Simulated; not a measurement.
# MoSeO (model structure): what the settings do to the optical spectrum

Settings are changed, step by step, from a base run on MoSeO (model structure). The structure is a model built here, which may or may not match a known phase.

Calculated with an electronic-structure code; DFT, PBE, plane-wave PAW, default files, scalar-relativistic, independent-particle optical response without local fields.

## 1. Starting point

The cell holds 3 atoms: 1 Mo, 1 Se and 1 O. Its edges and angles: a = 2.951 Å, b = 2.951 Å, c = 29.619 Å, α = 90.0°, β = 90.0°, γ = 120.0°. All S replaced by O in a single layer of MoSeS. Vacuum lies along c. The height across the vacuum is the one that the program set for its solve, not the one typed.

## 2. Relaxation

Spectra hang on bond lengths, so the cell is first brought to its minimum.

This step: DFT, PBE, plane-wave PAW, default files, scalar-relativistic, relaxation.

File input.yaml:

```yaml
crystal:
  lattice:
    - [2.95128919, 0.0, 0.0]
    - [-1.47564459, 2.55589141, 0.0]
    - [0.0, 0.0, 19.20653151]
  atoms:
    - { symbol: Mo, position: [0.0, 0.0, 0.50405145] }
    - { symbol: Se, position: [0.66666667, 0.33333333, 0.42425577] }
    - { symbol: O, position: [0.66666667, 0.33333333, 0.57574423] }
  periodic: [true, true, false]
kpoints:
  mp_grid: { grid: [10, 10, 1] }
scf:
  occupations: { method: fermi_dirac, width: 0.05 }
hamiltonian:
  xc: pbe
  pseudopotentials: { kind: paw }
output:
  forces: true
  stress: true
relax:
  f_tol: 0.02
  max_steps: 50
  cell: {}
```

On the command line:

```bash
dft run input.yaml --threads 4 --pin off --max-ram 8192MiB --backend cpu --events-out ev --progress --plain --runs-dir out
```

Numbers of over 12 decimals in the logs are rounded to 6 here.

Log:

```text
[...]
F+E_penalty+E_count = -10993.41730118 eV   max|allowed force component| = 5.706e-4 eV/Å   (the final SCF, on the basis selected at the relaxed cell)
  cell:  # Å, volume = 241.3097 Å³
    - [3.067156, -3.0000846943003505e-9, 0]
    - [-1.533578, 2.656235, 0]
    - [0, 0, 29.619136]
  atoms:
    - { symbol: Mo, position: [2.3456430311805715e-17, 1.2151926455776047e-18, 0.332519] }
    - { symbol: Se, position: [0.666667, 0.333333, 0.272757] }
    - { symbol: O, position: [0.666667, 0.333333, 0.370027] }
[key lines of the parts left out:]
SCF converged after 8 iterations
Free energy (F): -10993.417301 eV
Fermi energy:    -4.877969 eV
P = ½ c Tr σ = 0.0153 N/m
```

Run time: 27 s. Hardware: 4 threads of Intel Xeon Platinum 8259CL at 2.50GHz (Skylake/Cascade Lake), shared host; peak memory 0.59 GiB.

With the open boundary the program solves in a cell lengthened to 29.6 Å along the normal; volumes below are of that cell.

The steps of the relaxation:

| step | energy less that of the first step (eV) | largest force component (eV/Å) | volume (Å³) |
| --- | --- | --- | --- |
| 1 | 0.0000 | 10.0776 | 223.42 |
| 2 | -1.3251 | 1.3004 | 245.76 |
| 3 | -1.3753 | 0.2932 | 240.82 |
| 4 | -1.3777 | 0.0706 | 241.15 |
| 5 | -1.3781 | 0.0195 | 240.61 |
| 6 | -1.3780 | 0.0001 | 240.85 |
| 7* | -1.3876 | 0.0010 | 240.85 |
| 8 | -1.3875 | 0.0006 | 241.31 |
| 9* | -1.3877 | 0.0006 | 241.31 |

Relaxation steps marked * repeat the geometry before them on a plane-wave basis chosen anew for their cell, so energy and pressure can jump there.

Forces are held to the 6 operations that the run works with; a distortion that breaks them can't arise in this run.

| cell as run | before | after | change |
| --- | --- | --- | --- |
| a (Å) | 2.951 | 3.067 | +3.9 % |
| b (Å) | 2.951 | 3.067 | +3.9 % |

The atoms that moved most (Å, along periodic axes as changes of fractional coordinates times the final cell, across vacuum about the mean position):

| atom | dx | dy | dz | length |
| --- | --- | --- | --- | --- |
| Mo1 | 0.000 | 0.000 | 0.168 | 0.168 |
| O3 | 0.000 | 0.000 | -0.098 | 0.098 |
| Se2 | 0.000 | 0.000 | -0.070 | 0.070 |

Final coordinates:

```xyz
3
Lattice="3.0672 0.0000 0.0000 -1.5336 2.6562 0.0000 0.0000 0.0000 29.6191" Properties=species:S:1:pos:R:3
Mo    0.0000    0.0000    9.8489
Se    1.5336    0.8854    8.0788
O     1.5336    0.8854   10.9599
```

The relaxation ends with a largest force component of 5.7e-4 eV/Å.

## 3. Spectrum

With the density converged, the vertical transitions are summed over the zone.

This step: DFT, PBE, plane-wave PAW, default files, scalar-relativistic, independent-particle optical response without local fields.

File input.yaml:

```yaml
crystal:
  lattice:
    - [3.0671563042, -3.0e-09, 0.0]
    - [-1.5335781495, 2.6562352783, 0.0]
    - [0.0, 0.0, 29.6191357608]
  atoms:
    - { symbol: Mo, position: [0.0, 0.0, 0.3325192492] }
    - { symbol: Se, position: [0.6666666667, 0.3333333333, 0.2727565541] }
    - { symbol: O, position: [0.6666666667, 0.3333333333, 0.3700265081] }
  periodic: [true, true, false]
kpoints:
  mp_grid: { grid: [10, 10, 1] }
scf:
  occupations: { method: fixed }
hamiltonian:
  xc: pbe
  pseudopotentials: { kind: paw }
output:
  optics:
    e_range: [0, 10]
    de: 0.05
    sigma: 0.1
    nscf_kmesh: { grid: [18, 18, 1] }
    bands: { spectra_wanted_up_to: 10 }
```

Log:

```text
[...]
Crystal: 3 atoms, lattice volume = 241.310 Å³
Basis set: ecut = 420 eV, 4683 PW (Γ)
Bands: 22, of which v1, the nominal top of the filled ones, is band 18 counted from 1 (17 counted from 0)
[...]
k-points: 14 of 100 (time reversal used)
[...]
SCF 1 converged in 14 iterations: F = -10993.417304 eV  dr2 = 7.81e-13
[...]
SCF converged after 14 iterations
Free energy (F): -10993.417304 eV
[...]
Fermi energy:    -5.271668 eV
[...]
(head of the table of spectra)
# eps_inf(xx yy zz) = 4.090060 4.090060 2.403080
# eps_inf_bands = all
# eps_inf_summed_bands(xx yy zz) = 4.047350 4.047350 2.351827
# eps_inf_completed(xx yy zz) = 4.090060 4.090060 2.403080
# k_sum = mesh_cells
# eps2_relative_error = 0.0010
# eps_inf_relative_error = 0.0040
# f_sum_n_eff(xx yy zz) = 16.809614 16.809614 16.222938 of n_electrons = 36.000000
# f_sum_n_eff_momentum_only(xx yy zz) = 15.325642 15.325642 14.739614
# n_bands = 41
# n_bands_set_by = photon_energy
# valid_up_to_ev = 14.925891
# evaluated_top_ev = 79.000000
# all_electron_strengths = true
# band_completion = completed
# lanczos_steps = 10
# wanted_up_to_ev = 10.000000
# change_inside_cells = 0.0010 (estimated)
```

Wall time 34 s (4 threads); peak memory 1.2 GiB; 2.1 min of CPU time.

Numbers from this step:

| Property | Result |
| --- | --- |
| static polarisability along x | 7.283 Å |
| onset (0.5 % absorbance, or the direct gap if higher) | 1.950 eV |
| strongest absorbance peak | 4.167 eV |
| peak absorbance | 31.38 % |
| least direct gap on the mesh | 1.950 eV |
| bands summed | 41 |
| spectra valid up to | 14.93 eV |
| program's estimate of the k-sum error in Im epsilon | 0.1 % |
| electrons in the f-sum | 16.81 |

The absorbance of the free sheet, E ∥ x or y has structure finer than the step of the table below, so its rows give means over 0.25 eV, whole bins alone (the curve runs from 0 to 10 eV). Peaks (eV: height): 2.100: 17.4, 2.950: 22.7, 4.150: 31.2, 7.300: 12.7, 9.850: 11.5.

The absorbance of the free sheet, E ∥ x or y by photon energy; means over each step:

| photon energy (eV) | absorbance of the free sheet, E ∥ x or y (%) |
| --- | --- |
| 1.50 | 0 |
| 1.75 | 0.417 |
| 2.00 | 12.1 |
| 2.25 | 14.3 |
| 2.50 | 10.5 |
| 2.75 | 10.6 |
| 3.00 | 17.8 |
| 3.25 | 7.15 |
| 3.50 | 11.3 |
| 3.75 | 19.0 |
| 4.00 | 26.5 |
| 4.25 | 24.9 |
| 4.50 | 14.1 |
| 4.75 | 13.9 |
| 5.00 | 12.4 |
| 5.25 | 9.46 |
| 5.50 | 9.77 |
| 5.75 | 11.2 |
| 6.00 | 8.82 |
| 6.25 | 11.6 |
| 6.50 | 11.5 |
| 6.75 | 10.1 |
| 7.00 | 10.6 |
| 7.25 | 12.1 |
| 7.50 | 11.0 |
| 7.75 | 10.3 |
| 8.00 | 7.99 |
| 8.25 | 6.29 |
| 8.50 | 6.07 |
| 8.75 | 7.01 |
| 9.00 | 8.41 |
| 9.25 | 10.2 |
| 9.50 | 9.50 |
| 9.75 | 10.9 |

## 4. Line width, 0.2 eV

Only the lines' width or shape changes, not the transitions.

input.yaml, as its differences from that of step 3:

```diff
@@ -21,3 +21,3 @@
     de: 0.05
-    sigma: 0.1
+    sigma: 0.2
     nscf_kmesh: { grid: [18, 18, 1] }
```

Log:

```text
[...]
Crystal: 3 atoms, lattice volume = 241.310 Å³
Basis set: ecut = 420 eV, 4683 PW (Γ)
Bands: 22, of which v1, the nominal top of the filled ones, is band 18 counted from 1 (17 counted from 0)
[...]
k-points: 14 of 100 (time reversal used)
[...]
SCF 1 converged in 14 iterations: F = -10993.417304 eV  dr2 = 7.81e-13
[...]
SCF converged after 14 iterations
Free energy (F): -10993.417304 eV
[...]
Fermi energy:    -5.271668 eV
[...]
(head of the table of spectra)
# eps_inf(xx yy zz) = 4.094760 4.094760 2.403348
# eps_inf_bands = all
# eps_inf_summed_bands(xx yy zz) = 4.054183 4.054183 2.355735
# eps_inf_completed(xx yy zz) = 4.094760 4.094760 2.403348
# k_sum = mesh_cells
# eps2_relative_error = 0.0082
# eps_inf_relative_error = 0.0040
# f_sum_n_eff(xx yy zz) = 16.961411 16.961411 16.423916 of n_electrons = 36.000000
# f_sum_n_eff_momentum_only(xx yy zz) = 15.452549 15.452549 14.913244
# n_bands = 42
# n_bands_set_by = photon_energy
# valid_up_to_ev = 14.695167
# evaluated_top_ev = 80.700000
# all_electron_strengths = true
# band_completion = completed
# lanczos_steps = 9
# wanted_up_to_ev = 10.000000
# change_inside_cells = 0.0008 (estimated)
```

Run time: 28 s. Hardware: 4 threads; peak memory 1.2 GiB.

This step gave:

| Quantity | Value |
| --- | --- |
| static polarisability along x | 7.294 Å |
| strongest absorbance peak | 4.110 eV |
| peak absorbance | 27.63 % |
| bands summed | 42 |
| spectra valid up to | 14.70 eV |
| program's estimate of the k-sum error in Im epsilon | 0.82 % |
| electrons in the f-sum | 16.96 |

The absorbance of the free sheet has structure finer than the step of the table below, so its rows give means over 0.5 eV, whole bins alone (the curve runs from 0 to 10 eV). Peaks (eV: height): base run 2.10: 17.4, 2.95: 22.7, 4.15: 31.2, 7.30: 12.7, 9.85: 11.5; line width, 0.2 eV 2.15: 14.7, 2.95: 16.8, 4.10: 27.6.

The runs together. The absorbance of the free sheet by photon energy; means over each step:

| photon energy (eV) | base run (%) | line width, 0.2 eV (%) |
| --- | --- | --- |
| 1.0 | 0 | 0 |
| 1.5 | 0.00161 | 0.172 |
| 2.0 | 10.1 | 9.83 |
| 2.5 | 10.6 | 11.5 |
| 3.0 | 13.8 | 13.8 |
| 3.5 | 11.5 | 12.3 |
| 4.0 | 26.3 | 25.0 |
| 4.5 | 15.4 | 16.8 |
| 5.0 | 12.3 | 12.2 |
| 5.5 | 9.86 | 9.98 |
| 6.0 | 10.0 | 10.2 |
| 6.5 | 11.3 | 11.2 |
| 7.0 | 10.8 | 10.9 |
| 7.5 | 11.5 | 11.2 |
| 8.0 | 7.91 | 8.11 |
| 8.5 | 6.12 | 6.34 |
| 9.0 | 8.80 | 8.64 |
| 9.5 | 9.86 | 9.93 |

The static polarisability hardly moves (7.283 to 7.294 Å), the least direct gap stays at 1.95 eV, the onset stays at 1.95 eV and the strongest peak goes from 4.17 to 4.11 eV, at about the same cost.

## 5. Spin-orbit coupling

Does spin-orbit coupling matter here? It needs spinor wave functions, so it costs several times more.

This step: DFT, PBE, plane-wave PAW, default files, with spin-orbit coupling, independent-particle optical response without local fields.

input.yaml, as its differences from that of step 4:

```diff
@@ -16,3 +16,6 @@
   xc: pbe
-  pseudopotentials: { kind: paw }
+  pseudopotentials: { kind: paw_fr }
+magnetization:
+  noncollinear: true
+  spin_orbit: true
 output:
@@ -21,3 +24,3 @@
     de: 0.05
-    sigma: 0.2
+    sigma: 0.1
     nscf_kmesh: { grid: [18, 18, 1] }
```

Log:

```text
[...]
Crystal: 3 atoms, lattice volume = 241.310 Å³
Basis set: ecut = 420 eV, 4683 PW (Γ)
Bands: 44, of which v1, the nominal top of the filled ones, is band 36 counted from 1 (35 counted from 0)
[...]
k-points: 14 of 100 (time reversal used)
[...]
SCF 1 converged in 13 iterations: F = -10994.750662 eV  dr2 = 9.06e-12
[...]
SCF converged after 13 iterations
Magnetization: |M| = 0.0000 μB,  M = (+0.0000, +0.0000, +0.0000) μB
[...]
Free energy (F): -10994.750662 eV
[...]
Fermi energy:    -5.268171 eV
[...]
(head of the table of spectra)
# eps_inf(xx yy zz) = 4.094799 4.094799 2.402770
# eps_inf_bands = all
# eps_inf_summed_bands(xx yy zz) = 4.049729 4.049729 2.348387
# eps_inf_completed(xx yy zz) = 4.094799 4.094799 2.402770
# k_sum = mesh_cells
# eps2_relative_error = 0.0009
# eps_inf_relative_error = 0.0040
# f_sum_n_eff(xx yy zz) = 16.646057 16.646057 16.017770 of n_electrons = 36.000000
# f_sum_n_eff_momentum_only(xx yy zz) = 15.192532 15.192532 14.565882
# n_bands = 80
# n_bands_set_by = photon_energy
# valid_up_to_ev = 14.547624
# evaluated_top_ev = 78.600000
# all_electron_strengths = true
# band_completion = completed
# lanczos_steps = 10
# wanted_up_to_ev = 10.000000
# change_inside_cells = 0.0010 (estimated)
```

Run time: 2.9 min. Hardware: 4 threads; peak memory 2.4 GiB.

This step gave:

```
onset (0.5 % absorbance, or the direct gap if higher) : 1.858 eV
strongest absorbance peak                             : 4.189 eV
peak absorbance                                       : 29.78 %
least direct gap on the mesh                          : 1.858 eV
bands summed                                          : 80
spectra valid up to                                   : 14.55 eV
program's estimate of the k-sum error in Im epsilon   : 0.09 %
electrons in the f-sum                                : 16.65
```

The absorbance of the free sheet has structure finer than the step of the table below, so its rows give means over 0.25 eV, whole bins alone (the curve runs from 0 to 10 eV). Peaks (eV: height): base run 2.100: 17.4, 2.950: 22.7, 4.150: 31.2, 7.300: 12.7, 9.850: 11.5; spin-orbit coupling 2.100: 16.2, 2.950: 19.8, 4.200: 29.7, 7.300: 12.7, 9.800: 11.4.

The runs together. Table of absorbance of the free sheet by photon energy; means over each step:

| photon energy (eV) | base run (%) | spin-orbit coupling (%) |
| --- | --- | --- |
| 1.50 | 0 | 4.9e-4 |
| 1.75 | 0.417 | 1.05 |
| 2.00 | 12.1 | 11.6 |
| 2.25 | 14.3 | 14.3 |
| 2.50 | 10.5 | 10.9 |
| 2.75 | 10.6 | 11.2 |
| 3.00 | 17.8 | 16.9 |
| 3.25 | 7.15 | 8.10 |
| 3.50 | 11.3 | 11.3 |
| 3.75 | 19.0 | 19.2 |
| 4.00 | 26.5 | 25.8 |
| 4.25 | 24.9 | 25.1 |
| 4.50 | 14.1 | 13.9 |
| 4.75 | 13.9 | 14.0 |
| 5.00 | 12.4 | 12.6 |
| 5.25 | 9.46 | 9.63 |
| 5.50 | 9.77 | 9.75 |
| 5.75 | 11.2 | 11.1 |
| 6.00 | 8.82 | 9.17 |
| 6.25 | 11.6 | 11.2 |
| 6.50 | 11.5 | 11.7 |
| 6.75 | 10.1 | 10.5 |
| 7.00 | 10.6 | 10.5 |
| 7.25 | 12.1 | 12.1 |
| 7.50 | 11.0 | 11.0 |
| 7.75 | 10.3 | 10.4 |
| 8.00 | 7.99 | 8.01 |
| 8.25 | 6.29 | 6.43 |
| 8.50 | 6.07 | 6.15 |
| 8.75 | 7.01 | 7.05 |
| 9.00 | 8.41 | 8.47 |
| 9.25 | 10.2 | 10.0 |
| 9.50 | 9.50 | 9.48 |
| 9.75 | 10.9 | 10.9 |

The static polarisability hardly moves (7.283 to 7.294 Å), the least direct gap goes from 1.95 to 1.86 eV, the onset goes from 1.95 to 1.86 eV and the strongest peak goes from 4.17 to 4.19 eV, at 5.1 times the base run's time.

## 6. One more variant

In this try the input is made faulty on purpose, to show what that does.

This step: DFT, PBE, plane-wave PAW, default files, scalar-relativistic, independent-particle optical response without local fields.

input.yaml, as its differences from that of step 5:

```diff
@@ -14,8 +14,6 @@
   occupations: { method: fixed }
+  max_iter: 60
 hamiltonian:
   xc: pbe
-  pseudopotentials: { kind: paw_fr }
-magnetization:
-  noncollinear: true
-  spin_orbit: true
+  pseudopotentials: { kind: paw }
 output:
@@ -27 +25,2 @@
     bands: { spectra_wanted_up_to: 10 }
+    scheme: tetrahedron
```

Log:

```text
Error: YAML parse error: error: line 26 column 5: unknown variant `tetrahedron`, expected one of fermi_dirac, gaussian, methfessel_paxton
  --> <input>:26:5
   |
24 |     nscf_kmesh: { grid: [18, 18, 1] }
25 |     bands: { spectra_wanted_up_to: 10 }
26 |     scheme: tetrahedron
   |     ^ unknown variant `tetrahedron`, expected one of fermi_dirac, gaussian, methfessel_paxton
```

Elapsed: 0.03 s, on 4 threads; peak memory 0.031 GiB.

The run ended with an error.

The program's message: “Error: YAML parse error: error: line 26 column 5: unknown variant `tetrahedron`, expected one of fermi_dirac, gaussian, methfessel_paxton”

The change that led to it: output.optics.scheme = "tetrahedron".

The base run's input doesn't have this fault.

## 7. Biaxial strain, x +6.0 %, y +6.0 %

Deforming the cell changes overlaps and with them gaps and oscillator strengths.

input.yaml, as its differences from that of step 6:

```diff
@@ -2,4 +2,4 @@
   lattice:
-    - [3.0671563042, -3.0e-09, 0.0]
-    - [-1.5335781495, 2.6562352783, 0.0]
+    - [3.2511856825, -3.2e-09, 0.0]
+    - [-1.6255928385, 2.815609395, 0.0]
     - [0.0, 0.0, 29.6191357608]
@@ -11,6 +11,5 @@
 kpoints:
-  mp_grid: { grid: [10, 10, 1] }
+  mp_grid: { grid: [9, 9, 1] }
 scf:
   occupations: { method: fixed }
-  max_iter: 60
 hamiltonian:
@@ -25,2 +24 @@
     bands: { spectra_wanted_up_to: 10 }
-    scheme: tetrahedron
```

Log:

```text
[...]
Crystal: 3 atoms, lattice volume = 271.136 Å³
Basis set: ecut = 420 eV, 5403 PW (Γ)
Bands: 22, of which v1, the nominal top of the filled ones, is band 18 counted from 1 (17 counted from 0)
[...]
k-points: 12 of 81 (time reversal used)
[...]
SCF 1 converged in 12 iterations: F = -10993.040387 eV  dr2 = 7.71e-12
[...]
SCF converged after 12 iterations
Free energy (F): -10993.040387 eV
[...]
Fermi energy:    -5.275976 eV
[...]
(head of the table of spectra)
# eps_inf(xx yy zz) = 4.592663 4.592663 2.376410
# eps_inf_bands = all
# eps_inf_summed_bands(xx yy zz) = 4.552993 4.552993 2.330521
# eps_inf_completed(xx yy zz) = 4.592663 4.592663 2.376410
# k_sum = mesh_cells
# eps2_relative_error = 0.0009
# eps_inf_relative_error = 0.0039
# f_sum_n_eff(xx yy zz) = 16.623508 16.623508 16.110993 of n_electrons = 36.000000
# f_sum_n_eff_momentum_only(xx yy zz) = 15.272862 15.272862 14.744296
# n_bands = 43
# n_bands_set_by = photon_energy
# valid_up_to_ev = 14.349706
# evaluated_top_ev = 79.800000
# all_electron_strengths = true
# band_completion = completed
# lanczos_steps = 10
# wanted_up_to_ev = 10.000000
# change_inside_cells = 0.0006 (estimated)
```

Run time: 32 s. Hardware: 4 threads; peak memory 1.3 GiB.

Read-outs, printed or worked out from the files:

| Item | Value |
| --- | --- |
| static polarisability along x | 8.468 Å |
| onset (0.5 % absorbance, or the direct gap if higher) | 1.481 eV |
| strongest absorbance peak | 3.749 eV |
| peak absorbance | 27.38 % |
| least direct gap on the mesh | 1.481 eV |
| bands summed | 43 |
| spectra valid up to | 14.35 eV |
| electrons in the f-sum | 16.62 |

The atoms keep their fractional positions in the strained cell; they aren't relaxed.

(Continued in part 2 of 2.)

[Logs are printed without paths, hosts, clocks, repeated set-up lines and the standing remarks that a program may print on its own settings, such as how far it seeks lower states.]

[Hosts, paths, dates, database ids (printed as entryN), source tags and the programs' standing remarks are cut or masked in the printed files.]
